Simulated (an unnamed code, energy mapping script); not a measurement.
# SrMn2As2: energy mapping under PBEsol

Aim: the exchange couplings of SrMn2As2 from the energies of a few collinear orders, and the ordering temperature that they give.

Calculated with the unnamed code; PBEsol; plane waves, collinear spin, no spin–orbit coupling.

In doubt: warnings of the run leave room for a lower electronic state (steps 2, 4, 5, 6), so energies may not be the lowest and differences between runs may mislead.

### 1. Starting point

Symmetry: P-3m1, No. 164, trigonal system. Conventional cell: a = 4.076 Å, b = 4.076 Å, c = 7.351 Å, α = 90.00°, β = 90.00°, γ = 120.00°. Nearest to Sr lie 6 As at 3.14 Å. Mn has 4 As at 2.43 to 2.48 Å nearest. Nearest to As lie 4 Mn at 2.43 to 2.48 Å and 3 Sr at 3.14 Å. Farther neighbours are not listed.

The cell comes from a database of computed structures, and need not be the one that the compound takes in experiment.

No correction acts on the open shell here, which makes this the cheap baseline.

### 2. Parallel start in cell A (5 atoms)

Each cell gets its own parallel run on the same mesh, so that most of the mesh error cancels in the differences.

Input file input.yaml:

```yaml
crystal:
  lattice:
    - [4.076309988, 0.0, 0.0]
    - [-2.038154994, 3.530188003, 0.0]
    - [0.0, 0.0, 7.351467]
  atoms:
    - { symbol: Sr, position: [0.0, 0.0, 0.0] }
    - { symbol: Mn, position: [0.666666667, 0.333333333, 0.387683], spin: 3.5 }
    - { symbol: Mn, position: [0.333333333, 0.666666667, 0.612317], spin: 3.5 }
    - { symbol: As, position: [0.666666667, 0.333333333, 0.717957] }
    - { symbol: As, position: [0.333333333, 0.666666667, 0.282043] }
magnetization:
  spin_polarized: true
kpoints:
  mp_grid: { grid: [9, 9, 4] }
hamiltonian:
  xc: pbesol
scf:
  occupations: { method: fermi_dirac, width: 0.1 }
output:
  eigenvalues: true
```

Started as:

```bash
$ dft run input.yaml --threads 4 --pin off --max-ram 8192MiB --backend cpu --events-out ev --progress --plain --runs-dir out
```

Numbers of over 12 decimals in the logs are rounded to 6 here.

Log:

```text
Engine: dft, aarch64-unknown-linux-gnu
Pseudopotentials: kind: paw
Pseudopotential: Sr, paw, valence charge 10, recommended cutoff 420 eV (normal), Sr.paw
Pseudopotential: Mn, paw, valence charge 15, recommended cutoff 420 eV (normal), Mn.paw
Pseudopotential: As, paw, valence charge 15, recommended cutoff 420 eV (normal), As.paw
Functional definition: PBEsol
  exchange = pbesol_x
  correlation = pbesol_c
Crystal: 5 atoms, lattice volume = 105.789 Å³
Basis set: ecut = 420 eV, 2053 PW (Γ)
Bands: 47, of which v1, the nominal top of the filled ones, is band 35 counted from 1 (34 counted from 0)
Symmetry: 12 space group operations
Space group: P-3m1 (ITA 164), of the structure as read, at distance tolerance 4.7e-5 Å
Magnetic group: BNS 164.85 (UNI 1315), of the structure as read, at distance tolerance 4.7e-5 Å
k-points: 43 of 324
Non-local potential: Sr, projectors of the file, l = 0: 3, l = 1: 2, l = 2: 2
Non-local potential: Mn, projectors of the file, l = 0: 3, l = 1: 2, l = 2: 3, l = 3: 1
Non-local potential: As, projectors of the file, l = 0: 2, l = 1: 2, l = 2: 3, l = 3: 1
PAW form: soft (Blöchl's): semilocal exchange-correlation on the pseudo side does not see the compensation charge
PAW frozen core: Sr, regenerated for the run's functional, and the local potential with it (the file was generated under x = pbe(κ = 0.804, μ = 0.219515), c = pbe(β = 0.066725))
PAW frozen core: Mn, regenerated for the run's functional, and the local potential with it (the file was generated under x = pbe(κ = 0.804, μ = 0.219515), c = pbe(β = 0.066725))
PAW frozen core: As, regenerated for the run's functional, and the local potential with it (the file was generated under x = pbe(κ = 0.804, μ = 0.219515), c = pbe(β = 0.066725))
PAW one-centre angular grid: Sr, 110 points (default); XC on 64 Gauss nodes
PAW one-centre angular grid: Mn, 590 points (default); XC on 64 Gauss nodes
PAW one-centre angular grid: As, 590 points (default); XC on 64 Gauss nodes
Initial density: superposition of atomic densities (chi_scale 0.1, normalization cell, long waves kept (reshape's long-wave potential 0.12 eV rms))
Starting moments: Σ|m| = 7 μB on 2 of 5 sites
Initial wavefunctions: pseudopotential atomic-orbital guess
Functional: x = pbesol(κ = 0.804, μ = 0.123457), c = pbesol(β = 0.046)
SCF iter   1: F=—  HF=-20857.652168 eV  |F-HF|=—  |Δ(HF+E_count)|=         —  Δρ=2.28e-2 (↑2.28e-2 ↓2.06e-2)  dr2=5.28e0  dr2_m=6.33e-2  M=6.583 μB ∫|m|=7.123 μB  β_m=0.30  ethr=3.10e-3  ⟨swp⟩=7.7  Hψ=17884  notcnv=0  defer=5
Mixer restart at iter 1: flushing history
preconditioner: auto → Kerker (q_TF=auto, 2.547 Å⁻¹)  [metal: Δε(μ)=0.011 eV  Ē_g=9.518 eV  σ=0.100 eV  W_gap=0.03  n_scr=34 (ndim 8)  ℏωp=20.4 eV  f_vac=0.000  D(μ)=5.77/eV (n_scr^D=54)]
spin=Collinear: Kerker preconditioning applied to the charge; magnetization (m = ρ↑ − ρ↓) channel mixes plain (no charge-response kernel on spin).
SCF iter   2: F=—  HF=-20857.570204 eV  |F-HF|=—  |Δ(HF+E_count)|=   8.20e-2  Δρ=1.72e-2 (↑1.70e-2 ↓1.72e-2)  dr2=3.09e0  dr2_m=3.93e-2  M=6.436 μB ∫|m|=6.972 μB  β_m=0.65  ethr=3.10e-3  ⟨swp⟩=2.2  Hψ=5514  notcnv=0  defer=126
SCF iter   3: F=—  HF=-20857.856786 eV  |F-HF|=—  |Δ(HF+E_count)|=   2.87e-1  Δρ=1.25e-2 (↑1.24e-2 ↓1.25e-2)  dr2=1.55e-1  dr2_m=1.23e-1  M=5.821 μB ∫|m|=6.418 μB  β_m=0.82  ethr=3.10e-3  ⟨swp⟩=3.3  Hψ=7159  notcnv=0  defer=126
SCF iter   4: F=—  HF=-20857.827227 eV  |F-HF|=—  |Δ(HF+E_count)|=         —  Δρ=5.88e-3 (↑1.97e-3 ↓5.88e-3)  dr2=9.82e-2  dr2_m=6.28e-3  M=5.790 μB ∫|m|=6.382 μB  β_m=0.82  ethr=2.22e-4  ⟨swp⟩=2.2  Hψ=8188  notcnv=0  defer=149
Mixer restart at iter 4: flushing history
SCF iter   5: F=—  HF=-20857.819199 eV  |F-HF|=—  |Δ(HF+E_count)|=   8.03e-3  Δρ=8.14e-3 (↑8.14e-3 ↓2.25e-3)  dr2=4.42e-2  dr2_m=1.81e-2  M=5.682 μB ∫|m|=6.269 μB  β_m=0.76  ethr=1.40e-4  ⟨swp⟩=2.0  Hψ=7766  notcnv=0  defer=149
SCF iter   6: F=—  HF=-20857.806994 eV  |F-HF|=—  |Δ(HF+E_count)|=   1.22e-2  Δρ=1.68e-3 (↑1.68e-3 ↓1.24e-3)  dr2=1.47e-2  dr2_m=1.48e-4  M=5.764 μB ∫|m|=6.345 μB  β_m=0.74  ethr=6.31e-5  ⟨swp⟩=2.0  Hψ=8201  notcnv=0  defer=147
SCF iter   7: F=—  HF=-20857.804982 eV  |F-HF|=—  |Δ(HF+E_count)|=   2.01e-3  Δρ=6.22e-4 (↑5.84e-4 ↓6.22e-4)  dr2=2.89e-3  dr2_m=9.25e-6  M=5.760 μB ∫|m|=6.336 μB  β_m=0.72  ethr=2.10e-5  ⟨swp⟩=2.0  Hψ=5200  notcnv=0  defer=145
SCF iter   8: F=—  HF=-20857.804631 eV  |F-HF|=—  |Δ(HF+E_count)|=   3.51e-4  Δρ=5.57e-4 (↑5.57e-4 ↓4.65e-4)  dr2=1.08e-3  dr2_m=1.53e-4  M=5.773 μB ∫|m|=6.347 μB  β_m=0.86  ethr=4.13e-6  ⟨swp⟩=2.0  Hψ=6287  notcnv=0  defer=145
SCF iter   9: F=—  HF=-20857.804544 eV  |F-HF|=—  |Δ(HF+E_count)|=   8.77e-5  Δρ=2.11e-4 (↑2.11e-4 ↓1.99e-4)  dr2=2.96e-4  dr2_m=3.72e-7  M=5.779 μB ∫|m|=6.353 μB  β_m=0.93  ethr=1.55e-6  ⟨swp⟩=2.0  Hψ=4767  notcnv=0  defer=145
SCF iter  10: F=—  HF=-20857.804522 eV  |F-HF|=—  |Δ(HF+E_count)|=   2.17e-5  Δρ=3.87e-5 (↑3.07e-5 ↓3.87e-5)  dr2=1.31e-5  dr2_m=8.65e-8  M=5.775 μB ∫|m|=6.350 μB  β_m=0.97  ethr=4.23e-7  ⟨swp⟩=2.0  Hψ=4876  notcnv=0  defer=145
SCF iter  11: F=—  HF=-20857.804522 eV  |F-HF|=—  |Δ(HF+E_count)|=   3.16e-7  Δρ=3.79e-5 (↑3.79e-5 ↓2.56e-5)  dr2=6.32e-6  dr2_m=4.58e-8  M=5.774 μB ∫|m|=6.348 μB  β_m=0.98  ethr=1.87e-8  ⟨swp⟩=2.0  Hψ=5048  notcnv=0  defer=145
SCF iter  12: F=—  HF=-20857.804522 eV  |F-HF|=—  |Δ(HF+E_count)|=   1.18e-7  Δρ=4.03e-6 (↑4.03e-6 ↓3.62e-6)  dr2=1.41e-7  dr2_m=3.51e-10  M=5.774 μB ∫|m|=6.349 μB  β_m=0.99  ethr=9.03e-9  ⟨swp⟩=2.0  Hψ=4559  notcnv=0  defer=145
SCF iter  13: F=—  HF=-20857.804522 eV  |F-HF|=—  |Δ(HF+E_count)|=   3.69e-9  Δρ=1.08e-6 (↑5.92e-7 ↓1.08e-6)  dr2=2.75e-9  dr2_m=2.36e-10  M=5.774 μB ∫|m|=6.349 μB  β_m=1.00  ethr=2.02e-10  ⟨swp⟩=2.0  Hψ=4904  notcnv=0  defer=145
SCF iter  14: F=-20857.804522 eV  HF=-20857.804522 eV  |F-HF|=1.23e-9  |Δ(HF+E_count)|=   1.14e-9  Δρ=5.86e-7 (↑4.49e-7 ↓5.86e-7)  dr2=1.40e-9  dr2_m=9.80e-12  M=5.774 μB ∫|m|=6.349 μB  ethr=3.93e-12  ⟨swp⟩=9.6  Hψ=14061  notcnv=0
SCF 1 converged in 14 iterations: F = -20857.804522 eV  dr2 = 1.40e-9
  greatest PAW one-centre occupation: 1.002 electrons in one spin orbital (limit 2), on the Mn atom at site 2 (counted from 0), in its partial waves of l = 1
WARN: an SCF from antiferromagnetic starting moments (0.00, -3.50, 3.50, 0.00, 0.00 Bohr magnetons, atom by atom) was not made, by what the run has read of turns of its moments that order reads lower: the deck asks for what bars it, or types moments that do (magnetization.spin_polarized, in the input reference, names some of the keys), or the run goes by scf.lower_state_search: light, the default, which as a rule tries one only behind a close that has lost an order of both signs, or on which an open d or half-filled 4f shell of a PAW file has lost a moment that was set nearer to Hund's than to what is left; [rest of the remark cut]
SCF converged after 14 iterations
Magnetization: 5.7744 μB (37.8872 up, 32.1128 down)
Absolute magnetization: 6.3444 μB (∫|ρ↑−ρ↓|, with the PAW one-centre terms)
Spin contamination: 0.2180 ħ² per cell (⟨S²⟩ above its minimum at these occupations)
Per-site moments (μB) at R_I (Å): [(0.0074948, 1.293822), (2.729529, 1.001549), (2.729529, 1.001549), (-0.088947, 1.001549), (-0.088947, 1.001549)]
Free energy (F): -20857.804522 eV
Harris-Foulkes:  -20857.804522 eV  (|F-HF|=1.23e-9)
Internal energy: -20857.652590 eV  (E = F + TS)
E sigma→0 (E₀):  -20857.728556 eV
Entropy (-TS):   -0.151931 eV (-30.386 meV/atom)
Fermi energy:    10.773770 eV
--- Per-component energies (eV) ---
  E_band       = -1106.701885
  E_kinetic    = 1062.299297
  E_local      = -10019.995763  (includes V_loc(G=0)·N_el)
  E_nonlocal   = -638.633283
  E_hartree    = 4642.275659
  E_xc         = -553.858930
  E_vxc        = -609.107873  (∫ρ·V_xc dr)
  E_paw        = -8777.974200  (= ΣΔE_a)
  E_vpaw       = -185.812772  (= ΣTr[D̂ρ^β])
  E_aug_tail   = -0.000003  (compensation charges beyond the density's cutoff)
  E_ewald      = -6574.171872
  E_core_change = 2.406505  (= ΣΔE_core)
  E_smearing   = -0.151931  (= −TS)
  E_closure    = -0.000000  (closes the sum)
  Σ components = -20857.804522   (vs F -20857.804522, Δ=0.00e0)
--- Band table (eV; the first three rows and the last of 86) ---
  k-point 0 ↑: bands = [... 31 lower, 8.7226, 9.1704, 9.5632, 9.5632, 11.5285, 11.5285, 12.0609, 12.4206, ... 8 higher]
  k-point 1 ↑: bands = [... 31 lower, 8.7511, 9.1623, 9.5395, 9.5395, 11.1043, 11.6303, 11.6303, 12.4877, ... 8 higher]
  k-point 2 ↑: bands = [... 31 lower, 8.7805, 9.1547, 9.5152, 9.5152, 10.6723, 11.8556, 11.8556, 12.0889, ... 8 higher]
  k-point 42 ↓: bands = [... 31 lower, 10.7096, 10.8618, 10.8618, 11.6623, 12.0295, 12.0295, 12.5352, 12.5352, ... 8 higher]
```

The job ended after 8.3 s (4 threads of Arm Neoverse V2, shared host; peak memory 0.65 GiB; 32 s of CPU time).

Spin moment in the sphere by atom:

```tsv
atom	spin moment in the sphere (μB)
Sr1	0.01
Mn2	2.73
Mn3	2.73
As4	-0.09
As5	-0.09
```

The run ends ferromagnetic.

### 3. Run 2 (compensated +−; cell A, 5 atoms)

This order reverses 3 of the 3 neighbours at 2.88 Å, 0 of the 6 neighbours at 4.08 Å and 3 of the 3 neighbours at 4.99 Å, counted for an average magnetic atom.

Edit input.yaml of step 2 so:

```diff
@@ -8,3 +8,3 @@
     - { symbol: Mn, position: [0.666666667, 0.333333333, 0.387683], spin: 3.5 }
-    - { symbol: Mn, position: [0.333333333, 0.666666667, 0.612317], spin: 3.5 }
+    - { symbol: Mn, position: [0.333333333, 0.666666667, 0.612317], spin: -3.5 }
     - { symbol: As, position: [0.666666667, 0.333333333, 0.717957] }
```

Log:

```text
[...]
Crystal: 5 atoms, lattice volume = 105.789 Å³
Basis set: ecut = 420 eV, 2053 PW (Γ)
Bands: 47, of which v1, the nominal top of the filled ones, is band 35 counted from 1 (34 counted from 0)
Symmetry: 6 space group operations
[...]
k-points: 43 of 324 (time reversal used)
[...]
Starting moments: Σ|m| = 7 μB on 2 of 5 sites
Starting magnetic order: antiferromagnet; an inversion exchanges its spin sublattices: spin-degenerate at every k-point
[...]
SCF iter   1: F=—  HF=-20858.146403 eV  |F-HF|=—  |Δ(HF+E_count)|=         —  Δρ=2.53e-2 (↑2.53e-2 ↓2.53e-2)  dr2=4.58e0  dr2_m=2.50e-1  M=0.000 μB ∫|m|=7.581 μB  β_m=0.30  ethr=3.10e-3  ⟨swp⟩=7.3  Hψ=18113  notcnv=0  defer=26
[...]
SCF iter  13: F=-20858.288928 eV  HF=-20858.288928 eV  |F-HF|=5.32e-8  |Δ(HF+E_count)|=   4.19e-9  Δρ=3.98e-6 (↑3.22e-6 ↓3.98e-6)  dr2=6.01e-8  dr2_m=4.82e-10  M=-0.000 μB ∫|m|=7.539 μB  ethr=1.29e-10  ⟨swp⟩=8.9  Hψ=13347  notcnv=0
SCF 1 converged in 13 iterations: F = -20858.288928 eV  dr2 = 6.01e-8
[...]
SCF converged after 13 iterations
Magnetization: -0.0000 μB (35.0000 up, 35.0000 down)
Absolute magnetization: 7.5422 μB (∫|ρ↑−ρ↓|, with the PAW one-centre terms)
[...]
Per-site moments (μB) at R_I (Å): [(-3.6643775544435057e-7, 1.293822), (3.263526, 1.001549), (-3.263537, 1.001549), (0.016329, 1.001549), (-0.016326, 1.001549)]
Free energy (F): -20858.288928 eV
[...]
Internal energy: -20858.210927 eV  (E = F + TS)
E sigma→0 (E₀):  -20858.249928 eV
Entropy (-TS):   -0.078001 eV (-15.600 meV/atom)
Fermi energy:    10.973126 eV
[...]
--- Band table (eV; the first three rows and the last of 86) ---
  k-point 0 ↑: bands = [... 31 lower, 9.1596, 10.3766, 11.2920, 11.2920, 12.1438, 12.1438, 12.1824, 13.1043, ... 8 higher]
  k-point 1 ↑: bands = [... 31 lower, 9.2018, 10.0717, 11.2254, 11.2254, 11.9869, 12.1609, 12.1609, 13.5828, ... 8 higher]
  k-point 2 ↑: bands = [... 31 lower, 9.2458, 9.8049, 11.1562, 11.1562, 11.9186, 12.1885, 12.1885, 13.3911, ... 8 higher]
  k-point 42 ↓: bands = [... 31 lower, 8.8739, 9.0831, 9.4366, 9.5453, 11.2889, 11.6392, 11.8041, 12.5099, ... 8 higher]
```

Wall time 13 s (4 threads); peak memory 0.63 GiB.

Spin moment in the sphere by atom:

```tsv
atom	spin moment in the sphere (μB)
Sr1	0.00
Mn2	3.26
Mn3	-3.26
As4	0.02
As5	-0.02
```

The run ends antiferromagnetic, 260.69 meV a magnetic atom below the parallel order of its cell (energies taken at zero occupation width, not the printed F).

### 4. Order 3: parallel, cell B of 10 atoms

A new cell needs its own zero of energy.

Input file input.yaml:

```yaml
crystal:
  lattice:
    - [4.076309988, 0.0, 0.0]
    - [0.0, 7.060376006, 0.0]
    - [0.0, 0.0, 7.351467]
  atoms:
    - { symbol: Sr, position: [0.0, 0.0, 0.0] }
    - { symbol: Sr, position: [0.5, 0.5, 0.0] }
    - { symbol: Mn, position: [0.500000001, 0.166666666, 0.387683], spin: 3.5 }
    - { symbol: Mn, position: [0.0, 0.666666667, 0.387683], spin: 3.5 }
    - { symbol: Mn, position: [0.0, 0.333333334, 0.612317], spin: 3.5 }
    - { symbol: Mn, position: [0.5, 0.833333333, 0.612317], spin: 3.5 }
    - { symbol: As, position: [0.500000001, 0.166666666, 0.717957] }
    - { symbol: As, position: [0.0, 0.666666667, 0.717957] }
    - { symbol: As, position: [0.0, 0.333333334, 0.282043] }
    - { symbol: As, position: [0.5, 0.833333333, 0.282043] }
magnetization:
  spin_polarized: true
kpoints:
  mp_grid: { grid: [7, 5, 4] }
hamiltonian:
  xc: pbesol
scf:
  occupations: { method: fermi_dirac, width: 0.1 }
output:
  eigenvalues: true
```

Log:

```text
[...]
Crystal: 10 atoms, lattice volume = 211.577 Å³
Basis set: ecut = 420 eV, 4131 PW (Γ)
Bands: 93, of which v1, the nominal top of the filled ones, is band 70 counted from 1 (69 counted from 0)
Symmetry: 8 space group operations
[...]
k-points: 44 of 140
[...]
Starting moments: Σ|m| = 14 μB on 4 of 10 sites
[...]
k-point 0 ↑: bands = [... 66 lower, 9.1682, 9.4120, 9.5614, 9.5615, 9.5826, 9.7439, 9.8303, 10.2495, ... 19 higher]
  k-point 1 ↑: bands = [... 66 lower, 9.1601, 9.4280, 9.5377, 9.5378, 9.5550, 9.6616, 9.8541, 10.6302, ... 19 higher]
  k-point 2 ↑: bands = [... 66 lower, 9.1525, 9.4560, 9.5134, 9.5135, 9.5232, 9.5774, 9.8653, 10.6713, ... 19 higher]
  k-point 43 ↓: bands = [... 66 lower, 11.1177, 11.2042, 11.7181, 11.7923, 11.8046, 11.9225, 11.9610, 12.1509, ... 19 higher]
[key lines of the parts left out:]
SCF converged after 15 iterations
Magnetization: 11.5615 μB (75.7807 up, 64.2193 down)
Free energy (F): -41715.606919 eV
Fermi energy:    10.771992 eV
```

Run time: 42 s. Hardware: 4 threads; peak memory 1.5 GiB; 2.7 min of CPU time.

The run ends ferromagnetic. For each magnetic atom its energy differs from the parallel run of the first cell by 1.00 meV, an error that one common reference would have brought in.

### 5. Compensated +−−+ start in cell B (10 atoms)

This order reverses 2 of the 3 neighbours at 2.88 Å, 4 of the 6 neighbours at 4.08 Å and 0 of the 3 neighbours at 4.99 Å, counted for an average magnetic atom.

Edit input.yaml of step 4 so:

```diff
@@ -9,4 +9,4 @@
     - { symbol: Mn, position: [0.500000001, 0.166666666, 0.387683], spin: 3.5 }
-    - { symbol: Mn, position: [0.0, 0.666666667, 0.387683], spin: 3.5 }
-    - { symbol: Mn, position: [0.0, 0.333333334, 0.612317], spin: 3.5 }
+    - { symbol: Mn, position: [0.0, 0.666666667, 0.387683], spin: -3.5 }
+    - { symbol: Mn, position: [0.0, 0.333333334, 0.612317], spin: -3.5 }
     - { symbol: Mn, position: [0.5, 0.833333333, 0.612317], spin: 3.5 }
```

Log:

```text
[...]
Crystal: 10 atoms, lattice volume = 211.577 Å³
Basis set: ecut = 420 eV, 4131 PW (Γ)
Bands: 93, of which v1, the nominal top of the filled ones, is band 70 counted from 1 (69 counted from 0)
Symmetry: 4 space group operations
[...]
k-points: 44 of 140
[...]
Starting moments: Σ|m| = 14 μB on 4 of 10 sites
[...]
k-point 0 ↑: bands = [... 66 lower, 10.2088, 10.5030, 10.5085, 10.7830, 11.0209, 11.2571, 11.6773, 12.2014, ... 19 higher]
  k-point 1 ↑: bands = [... 66 lower, 10.0588, 10.3894, 10.6414, 10.6567, 11.0487, 11.3910, 11.5963, 11.9474, ... 19 higher]
  k-point 2 ↑: bands = [... 66 lower, 10.3202, 10.3354, 10.5320, 10.7127, 11.0782, 11.4049, 11.5142, 11.9496, ... 19 higher]
  k-point 43 ↓: bands = [... 66 lower, 9.4334, 9.4955, 9.7760, 10.4692, 10.8456, 11.2194, 11.6166, 11.7342, ... 19 higher]
[key lines of the parts left out:]
SCF converged after 13 iterations
Magnetization: 0.0000 μB (70.0000 up, 70.0000 down)
Free energy (F): -41716.241329 eV
Fermi energy:    10.807876 eV
```

It took 27 s on 4 threads; peak memory 1.4 GiB; 1.7 min of CPU time.

The run ends antiferromagnetic, 178.65 meV a magnetic atom below the parallel order of its cell (energies taken at zero occupation width, not the printed F).

### 6. Run 5 (compensated +−+−; cell B, 10 atoms)

This order reverses 1 of the 3 neighbours at 2.88 Å, 4 of the 6 neighbours at 4.08 Å and 3 of the 3 neighbours at 4.99 Å, counted for an average magnetic atom.

Edit input.yaml of step 5 so:

```diff
@@ -10,4 +10,4 @@
     - { symbol: Mn, position: [0.0, 0.666666667, 0.387683], spin: -3.5 }
-    - { symbol: Mn, position: [0.0, 0.333333334, 0.612317], spin: -3.5 }
-    - { symbol: Mn, position: [0.5, 0.833333333, 0.612317], spin: 3.5 }
+    - { symbol: Mn, position: [0.0, 0.333333334, 0.612317], spin: 3.5 }
+    - { symbol: Mn, position: [0.5, 0.833333333, 0.612317], spin: -3.5 }
     - { symbol: As, position: [0.500000001, 0.166666666, 0.717957] }
```

Log:

```text
[...]
Crystal: 10 atoms, lattice volume = 211.577 Å³
Basis set: ecut = 420 eV, 4131 PW (Γ)
Bands: 93, of which v1, the nominal top of the filled ones, is band 70 counted from 1 (69 counted from 0)
Symmetry: 4 space group operations
[...]
k-points: 44 of 140
[...]
Starting moments: Σ|m| = 14 μB on 4 of 10 sites
[...]
k-point 0 ↑: bands = [... 66 lower, 10.3025, 10.3827, 10.4134, 10.7655, 11.4524, 11.5052, 11.6624, 11.9002, ... 19 higher]
  k-point 1 ↑: bands = [... 66 lower, 10.2915, 10.3187, 10.5247, 10.8023, 11.3273, 11.4812, 11.6616, 11.9758, ... 19 higher]
  k-point 2 ↑: bands = [... 66 lower, 10.2740, 10.4359, 10.6513, 10.8671, 11.0894, 11.4808, 11.6221, 11.9692, ... 19 higher]
  k-point 43 ↓: bands = [... 66 lower, 9.6644, 9.9360, 10.3630, 10.4268, 10.8160, 10.9549, 11.3130, 11.5257, ... 19 higher]
[key lines of the parts left out:]
SCF converged after 13 iterations
Magnetization: -0.0000 μB (70.0000 up, 70.0000 down)
Free energy (F): -41715.879174 eV
Fermi energy:    10.764204 eV
```

It took 39 s on 4 threads; peak memory 1.5 GiB; 2.5 min of CPU time.

The run ends antiferromagnetic, 78.27 meV a magnetic atom below the parallel order of its cell (energies taken at zero occupation width, not the printed F).

(Part 1 of 2 ends here.)

[Logs and program files are shortened in this print: banners, set-up blocks, solver, clock and traceback lines can be left out without a mark of their own.]

[Logs are printed without paths, hosts, clocks, repeated set-up lines and the standing remarks that a program may print on its own settings, such as how far it seeks lower states.]

[Hosts, paths, dates, database ids (printed as entryN), source tags and the programs' standing remarks are cut or masked in the printed files.]

[Where a cell is said to come from a database of computed structures, the database is the Materials Project.]
